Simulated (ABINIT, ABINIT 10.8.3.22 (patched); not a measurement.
# BN (Qingsongite): changed settings of a GW run in ABINIT

What do changed inputs do to GW on BN (Qingsongite)?

Method: PBE and many-body steps on it, plane waves, in ABINIT 10.8.3.22 (patched build).

## Step 1: Set-up

The structure is cubic, space group F-43m (No. 216). The conventional cell has a = 3.615 Å, b = 3.615 Å, c = 3.615 Å, α = 90.00°, β = 90.00°, γ = 90.00°. Nearest to B lie 4 N at 1.57 Å. Nearest to N lie 4 B at 1.57 Å. Farther neighbours and most contacts between anions are not listed.

Structure file:

```cif
data_structure
_symmetry_space_group_name_H-M 'F-43m'
_symmetry_Int_Tables_number 216
_cell_length_a 3.6150
_cell_length_b 3.6150
_cell_length_c 3.6150
_cell_angle_alpha 90.000
_cell_angle_beta 90.000
_cell_angle_gamma 90.000
_cell_volume 47.24
loop_
_atom_site_label
_atom_site_type_symbol
_atom_site_symmetry_multiplicity
_atom_site_Wyckoff_symbol
_atom_site_fract_x
_atom_site_fract_y
_atom_site_fract_z
_atom_site_occupancy
B1 B 4 a 0.00000 0.00000 0.00000 1
N1 N 4 d 0.25000 0.25000 0.75000 1
```

The cell and positions come from the Crystallography Open Database and are kept as given unless a step says otherwise.

## Step 2: Screening, 6×6×6 mesh, 39 bands, screening to 152.4 eV

This step: ABINIT 10.8.3.22 (patched build); RPA screening on PBE, plane waves, norm-conserving pseudopotentials.

The RPA dielectric matrix is built and inverted for each q.

Input file run.abi:

```
acell 3*1.0 Angstrom
rprim 
  -0.000000000000 1.807500000000 1.807500000000
  1.807500000000 0.000000000000 1.807500000000
  1.807500000000 1.807500000000 -0.000000000000
ntypat 2
znucl 5 7
natom 2
typat 1 2
xred 
  0.000000000000 0.000000000000 0.000000000000
  0.250000000000 0.250000000000 0.250000000000
pp_dirpath "pseudos"
pseudos "B.upf, N.upf"
ecut 36
ngkpt 6 6 6
nshiftk 1
shiftk 0 0 0
kptopt 1
chksymbreak 0
istwfk *1
occopt 1
irdwfk 1
optdriver 3
nband 39
ecuteps 5.6
inclvkb 2
awtr 1
symchi 1
indata_prefix "in"
outdata_prefix "out"
tmpdata_prefix "tmp"
```

Launch:

```
$ abinit run.abi > log
```

The log of the run:

```text
.Version 10.8.3.22 of ABINIT. v10.8.2 released Aug 2026.

 Symmetries : space group F-4 3 m (#216); Bravais cF (face-center cubic)
[... echo of the input left out ...]
== DATASET  1 ==================================================================
-   mpi_nproc: 1, omp_nthreads: -1 (-1 if OMP is not activated)

--- !DatasetInfo
iteration_state: {dtset: 1, }
dimensions: {natom: 2, nkpt: 16, mband: 39, nsppol: 1, nspinor: 1, nspden: 1, mpw: 869, }
cutoff_energies: {ecut:  36.0, pawecutdg:  -1.0, }
electrons: {nelect:   8.00000000E+00, charge:   0.00000000E+00, occopt:   1.00000000E+00, tsmear:   1.00000000E-02, }

 SCREENING: Calculation of the susceptibility and dielectric matrices

 Based on a program developped by R.W. Godby, V. Olevano, G. Onida, and L. Reining.
 Incorporated in ABINIT by V. Olevano, G.-M. Rignanese, and M. Torrent.
.Using double precision arithmetic ; gwpc =  8

[... cell and pseudopotentials left out ...]
--------------------------------------------------------------------------------

 ==== K-mesh for the wavefunctions ====
 Number of points in the irreducible wedge :    16
[... list of points left out ...]
 Together with 24 symmetry operations and time-reversal symmetry
 yields   216 points in the full Brillouin Zone.

 ==== Q-mesh for the screening function ====
 Number of points in the irreducible wedge :    16
[... list of points left out ...]
 Together with 24 symmetry operations and time-reversal symmetry
 yields   216 points in the full Brillouin Zone.

 setmesh: FFT mesh size selected  =    18x   18x   18
          total number of points  =         5832

 vcoul_init : cutoff-mode = AUXILIARY_FUNCTION
 q-points for optical limit:   1
     1)      0.000010    0.000020    0.000030

- screening: taking advantage of time-reversal symmetry
- Maximum band index for partially occupied states nbvw = 4
- Remaining bands to be divided among processors   nbcw = 35
- Number of bands treated by each node ~35

 Number of electrons calculated from density =    8.0000; Expected =    8.0000
 average of density, n =  0.100376
 r_s =    1.3348
 omega_plasma =   30.5612 [eV]

 calculating chi0 at frequencies [eV] :
  1    0.000000E+00    0.000000E+00
  2    0.000000E+00    3.056116E+01

--------------------------------------------------------------------------------
  q-point number  1        q = ( 0.000000, 0.000000, 0.000000) [r.l.u.]
--------------------------------------------------------------------------------
[... chi0 elements left out ...]
 For q-point:  0.000010 0.000020 0.000030
  dielectric constant =   4.3966
  dielectric constant without local fields =   4.7415

  Average fulfillment of the sum rule on Im[epsilon] for q-point    1 :     75.07  [%]
[... wings left out ...]
  q-point number  2        q = ( 0.166667, 0.000000, 0.000000) [r.l.u.]
--------------------------------------------------------------------------------
[... chi0 elements left out ...]
  Average fulfillment of the sum rule on Im[epsilon] for q-point    2 :     92.29  [%]

 [... 14 further q-points ...]
```

It took 29 s on 1 MPI rank of Arm Neoverse N1, shared host; peak memory 0.12 GiB.

This step gave:

* ε∞ with local fields, on this mesh, along the program's q direction: 4.397
* the same without local fields: 4.742
* plasma frequency: 30.56 eV
* plane waves in the screening matrix: 59

Local fields lower ε∞ by 7 %. On a Γ-centred mesh this coarse the value itself is usually too large, while a short band sum pulls it down.

## Step 3: Base

The self-energy is evaluated for the states that the input lists, and the levels follow from it, in one-shot runs by the linearised quasiparticle equation.

This step: G0W0 on PBE, plane waves, norm-conserving pseudopotentials.

run.abi: that of step 2 with these lines changed.

```diff
@@ -23,8 +23,17 @@
 irdwfk 1
-optdriver 3
+optdriver 4
 nband 39
+gwcalctyp 0
+ecutsigx 36
+symsigma 1
+nkptgw 2
+kptgw 
+  0.0000000000 0.0000000000 0.0000000000
+  0.5000000000 0.5000000000 0.0000000000
+bdgw 
+  2 7
+  3 6
 ecuteps 5.6
-inclvkb 2
-awtr 1
-symchi 1
+irdscr 1
+ppmodel 1
 indata_prefix "in"
```

Launch:

```
$ abinit run.abi > log
```

The log of the run:

```text
.Version 10.8.3.22 of ABINIT. v10.8.2 released Aug 2026.

 Symmetries : space group F-4 3 m (#216); Bravais cF (face-center cubic)
[... echo of the input left out ...]
== DATASET  1 ==================================================================
-   mpi_nproc: 1, omp_nthreads: -1 (-1 if OMP is not activated)

--- !DatasetInfo
iteration_state: {dtset: 1, }
dimensions: {natom: 2, nkpt: 16, mband: 39, nsppol: 1, nspinor: 1, nspden: 1, mpw: 869, }
cutoff_energies: {ecut:  36.0, pawecutdg:  -1.0, }
electrons: {nelect:   8.00000000E+00, charge:   0.00000000E+00, occopt:   1.00000000E+00, tsmear:   1.00000000E-02, }

 SIGMA: Calculation of the GW corrections

 Based on a program developped by R.W. Godby, V. Olevano, G. Onida, and L. Reining.
 Incorporated in ABINIT by V. Olevano, G.-M. Rignanese, and M. Torrent.
.Using double precision arithmetic ; gwpc =  8

[... cell and pseudopotentials left out ...]
--------------------------------------------------------------------------------

 ==== K-mesh for the wavefunctions ====
 Number of points in the irreducible wedge :    16
[... list of points left out ...]
 Together with 24 symmetry operations and time-reversal symmetry
 yields   216 points in the full Brillouin Zone.

 ==== Q-mesh for screening function ====
 Number of points in the irreducible wedge :    16
[... list of points left out ...]
 Together with 24 symmetry operations and time-reversal symmetry
 yields   216 points in the full Brillouin Zone.

 vcoul_init : cutoff-mode = AUXILIARY_FUNCTION
 q-points for optical limit:   1
     1)      0.000010    0.000020    0.000030
 setmesh: FFT mesh size selected  =    25x   25x   25
          total number of points  =        15625

 Number of electrons calculated from density =    8.0000; Expected =    8.0000
 average of density, n =  0.100376
 r_s =    1.3348
 omega_plasma =   30.5612 [eV]

 === KS Band Gaps ===
  >>>> For spin  1
   Minimum direct gap =   8.8782 [eV], located at k-point      :   0.0000  0.0000  0.0000
   Fundamental gap    =   4.5349 [eV], Top of valence bands at :   0.0000  0.0000  0.0000
                                       Bottom of conduction at :   0.5000  0.5000  0.0000
 SIGMA fundamental parameters:
 PLASMON POLE MODEL  1
 number of plane-waves for SigmaX                  869
 number of plane-waves for SigmaC and W             59
 number of plane-waves for wavefunctions           869
 number of bands                                    39
 number of independent spin polarizations            1
 number of spinorial components                      1
 number of k-points in IBZ                          16
 number of q-points in IBZ                          16
 number of symmetry operations                      24
 number of k-points in BZ                          216
 number of q-points in BZ                          216
 number of frequencies for dSigma/dE                 9
 frequency step for dSigma/dE [eV]                0.25
 number of omega for Sigma on real axis              0
 max omega for Sigma on real axis  [eV]           0.00
 zcut for avoiding poles [eV]                     0.10

 EPSILON^-1 parameters (SCR file):
 dimension of the eps^-1 matrix on file             59
 dimension of the eps^-1 matrix used                59
 number of plane-waves for wavefunctions           869
 number of bands                                    39
 number of q-points in IBZ                          16
 number of frequencies                               2
 number of real frequencies                          1
 number of imag frequencies                          1

 matrix elements of self-energy operator (all in [eV])

 Perturbative Calculation

--- !SelfEnergy_ee
iteration_state: {dtset: 1, }
kpoint     : [   0.000,    0.000,    0.000, ]
spin       : 1
KS_gap     :    8.878
QP_gap     :   10.862
Delta_QP_KS:    1.984
data: !SigmaeeData |
     Band     E0 <VxcDFT>   SigX SigC(E0)      Z dSigC/dE  Sig(E)    E-E0       E
        2   8.220 -18.521 -22.105   2.840   0.829  -0.206 -19.138  -0.618   7.603
        3   8.220 -18.521 -22.105   2.840   0.829  -0.206 -19.138  -0.618   7.603
        4   8.220 -18.521 -22.105   2.840   0.829  -0.206 -19.138  -0.618   7.603
        5  17.099 -13.778  -7.120  -5.037   0.843  -0.186 -12.411   1.366  18.465
        6  17.099 -13.778  -7.120  -5.037   0.843  -0.186 -12.411   1.366  18.465
        7  17.099 -13.778  -7.120  -5.037   0.843  -0.186 -12.411   1.366  18.465

--- !SelfEnergy_ee
iteration_state: {dtset: 1, }
kpoint     : [   0.500,    0.500,    0.000, ]
spin       : 1
KS_gap     :    9.442
QP_gap     :   11.348
Delta_QP_KS:    1.906
data: !SigmaeeData |
     Band     E0 <VxcDFT>   SigX SigC(E0)      Z dSigC/dE  Sig(E)    E-E0       E
        3   3.313 -16.496 -21.664   3.760   0.819  -0.221 -17.649  -1.153   2.160
        4   3.313 -16.496 -21.664   3.760   0.819  -0.221 -17.649  -1.153   2.160
        5  12.755 -12.569  -7.356  -4.332   0.855  -0.170 -11.816   0.753  13.508
        6  17.562 -12.695  -6.758  -4.893   0.851  -0.175 -11.807   0.888  18.450

== END DATASET(S) ==============================================================
================================================================================

 -outvars: echo values of variables after computation  --------
           etotal      0.0000000000E+00
            nband          39
             nkpt          16
          spgroup         216
 [... the other variables as echoed above ...]

 Calculation completed.
```

It took 6 s on 1 MPI rank; peak memory 0.12 GiB.

Numbers from this step:

```
G0W0 gap on the points computed              : 5.905 eV
starting gap on the mesh                     : 4.535 eV
k of the valence top                         : 0, 0, 0
k of the conduction bottom                   : 0.5, 0.5, 0
Z at the valence top                         : 0.829
Z at the conduction bottom                   : 0.855
least direct G0W0 gap on the computed points : 10.86 eV
```

The gap on the mesh goes from 4.54 eV to 5.90 eV, a correction of +1.37 eV.

## Step 4: Coulomb singularity

run.abi: that of step 3 with these lines changed.

```diff
@@ -38,2 +38,3 @@
 ppmodel 1
+gw_icutcoul 3
 indata_prefix "in"
```

Launch:

```
$ abinit run.abi > log
```

The log of the run:

```text
.Version 10.8.3.22 of ABINIT. v10.8.2 released Aug 2026.

 Symmetries : space group F-4 3 m (#216); Bravais cF (face-center cubic)
[... echo of the input left out ...]
== DATASET  1 ==================================================================
-   mpi_nproc: 1, omp_nthreads: -1 (-1 if OMP is not activated)

--- !DatasetInfo
iteration_state: {dtset: 1, }
dimensions: {natom: 2, nkpt: 16, mband: 39, nsppol: 1, nspinor: 1, nspden: 1, mpw: 869, }
cutoff_energies: {ecut:  36.0, pawecutdg:  -1.0, }
electrons: {nelect:   8.00000000E+00, charge:   0.00000000E+00, occopt:   1.00000000E+00, tsmear:   1.00000000E-02, }

 SIGMA: Calculation of the GW corrections

 Based on a program developped by R.W. Godby, V. Olevano, G. Onida, and L. Reining.
 Incorporated in ABINIT by V. Olevano, G.-M. Rignanese, and M. Torrent.
.Using double precision arithmetic ; gwpc =  8

[... cell and pseudopotentials left out ...]
--------------------------------------------------------------------------------

 ==== K-mesh for the wavefunctions ====
 Number of points in the irreducible wedge :    16
[... list of points left out ...]
 Together with 24 symmetry operations and time-reversal symmetry
 yields   216 points in the full Brillouin Zone.

 ==== Q-mesh for screening function ====
 Number of points in the irreducible wedge :    16
[... list of points left out ...]
 Together with 24 symmetry operations and time-reversal symmetry
 yields   216 points in the full Brillouin Zone.

 vcoul_init : cutoff-mode = CRYSTAL
 q-points for optical limit:   1
     1)      0.000010    0.000020    0.000030
 setmesh: FFT mesh size selected  =    25x   25x   25
          total number of points  =        15625

 Number of electrons calculated from density =    8.0000; Expected =    8.0000
[...]
number of omega for Sigma on real axis              0
 max omega for Sigma on real axis  [eV]           0.00
 zcut for avoiding poles [eV]                     0.10

 EPSILON^-1 parameters (SCR file):
 dimension of the eps^-1 matrix on file             59
 dimension of the eps^-1 matrix used                59
 number of plane-waves for wavefunctions           869
 number of bands                                    39
 number of q-points in IBZ                          16
 number of frequencies                               2
 number of real frequencies                          1
 number of imag frequencies                          1

 matrix elements of self-energy operator (all in [eV])

 Perturbative Calculation

--- !SelfEnergy_ee
iteration_state: {dtset: 1, }
kpoint     : [   0.000,    0.000,    0.000, ]
spin       : 1
KS_gap     :    8.878
QP_gap     :   10.780
Delta_QP_KS:    1.902
data: !SigmaeeData |
     Band     E0 <VxcDFT>   SigX SigC(E0)      Z dSigC/dE  Sig(E)    E-E0       E
        2   8.220 -18.521 -21.600   2.645   0.834  -0.199 -18.883  -0.363   7.858
        3   8.220 -18.521 -21.600   2.645   0.834  -0.199 -18.883  -0.363   7.858
        4   8.220 -18.521 -21.600   2.645   0.834  -0.199 -18.883  -0.363   7.858
[...]
--- !SelfEnergy_ee
iteration_state: {dtset: 1, }
kpoint     : [   0.500,    0.500,    0.000, ]
spin       : 1
KS_gap     :    9.442
QP_gap     :   11.271
Delta_QP_KS:    1.828
data: !SigmaeeData |
     Band     E0 <VxcDFT>   SigX SigC(E0)      Z dSigC/dE  Sig(E)    E-E0       E
[...]
5  12.755 -12.569  -7.356  -4.137   0.860  -0.163 -11.644   0.924  13.680
        6  17.562 -12.695  -6.758  -4.698   0.856  -0.168 -11.635   1.060  18.622

== END DATASET(S) ==============================================================
================================================================================

 -outvars: echo values of variables after computation  --------
           etotal      0.0000000000E+00
            nband          39
             nkpt          16
          spgroup         216
 [... the other variables as echoed above ...]

 Calculation completed.
```

It took 5.7 s on 1 MPI rank; peak memory 0.12 GiB.

This step gave:

| Property | Result |
| --- | --- |
| G0W0 gap on the points computed | 5.822 eV |
| starting gap on the mesh | 4.535 eV |
| k of the valence top | 0, 0, 0 |
| k of the conduction bottom | 0.5, 0.5, 0 |
| Z at the valence top | 0.834 |
| Z at the conduction bottom | 0.86 |
| least direct G0W0 gap on the computed points | 10.78 eV |

Against G0W0 in ABINIT (6×6×6 mesh, 39 bands, screening to 152.4 eV, Godby-Needs plasmon pole), the gap moves by −0.083 eV.

## Step 5: The runs together

Times are wall times on 1 MPI rank of Arm Neoverse N1, shared host, good to a factor of about two. A run's time includes the screening step that it read.

| run | mesh | bands | screening cutoff (eV) | DFT gap (eV) | gap on the mesh (eV) | direct (eV) | ε∞ used | time |
| --- | --- | --- | --- | --- | --- | --- | --- | --- |
| base | 6×6×6 | 39 | 152.4 | 4.535 | 5.905 | 10.862 | 4.40 | 35 s |
| Coulomb singularity | 6×6×6 | 39 | 152.4 | 4.535 | 5.822 | 10.780 | 4.40 | 35 s |

## Step 6: Outcome

```yaml
base: 5.905 eV
coulomb_singularity: 5.822 eV
known_limits: not at the basis limit; coarse k mesh
```

**Reading.** Coulomb singularity: −0.083 eV against base (keys changed: gw_icutcoul). Bands and cutoff are finite, so the gap is not at the basis limit. The miss can reach some tenths of an eV and take either sign; the mesh is an error of its own. In the G0W0 runs levels were corrected at 2 k points alone, so a gap called «on the mesh» is the least over those, and an edge elsewhere would be missed. The 6×6×6 mesh is coarse for this cell, which bears on the long-range parts of exchange and screening.

[Paths, hosts, dates, memory and timing lines, banners, echoed tables and standing remarks are left out of the program output.]

[Logs are printed without paths, hosts, clocks, repeated set-up lines and the standing remarks that a program may print on its own settings, such as how far it seeks lower states.]

[Runs of the session that timed out or met a known fault of the program may be left out.]

[Hosts, paths, dates, database ids (printed as entryN), source tags and the programs' standing remarks are cut or masked in the printed files.]

[G0W0 gaps are taken among the corrected bands and points alone; a level outside them can change the order at an edge.]

[Where the unnamed code stands beside ABINIT at settings called matched, ABINIT's density can come from a denser mesh and the files from another edition; pairs whose starting gaps differed by over 0.03 eV were left out, so agreement reads better than it is.]
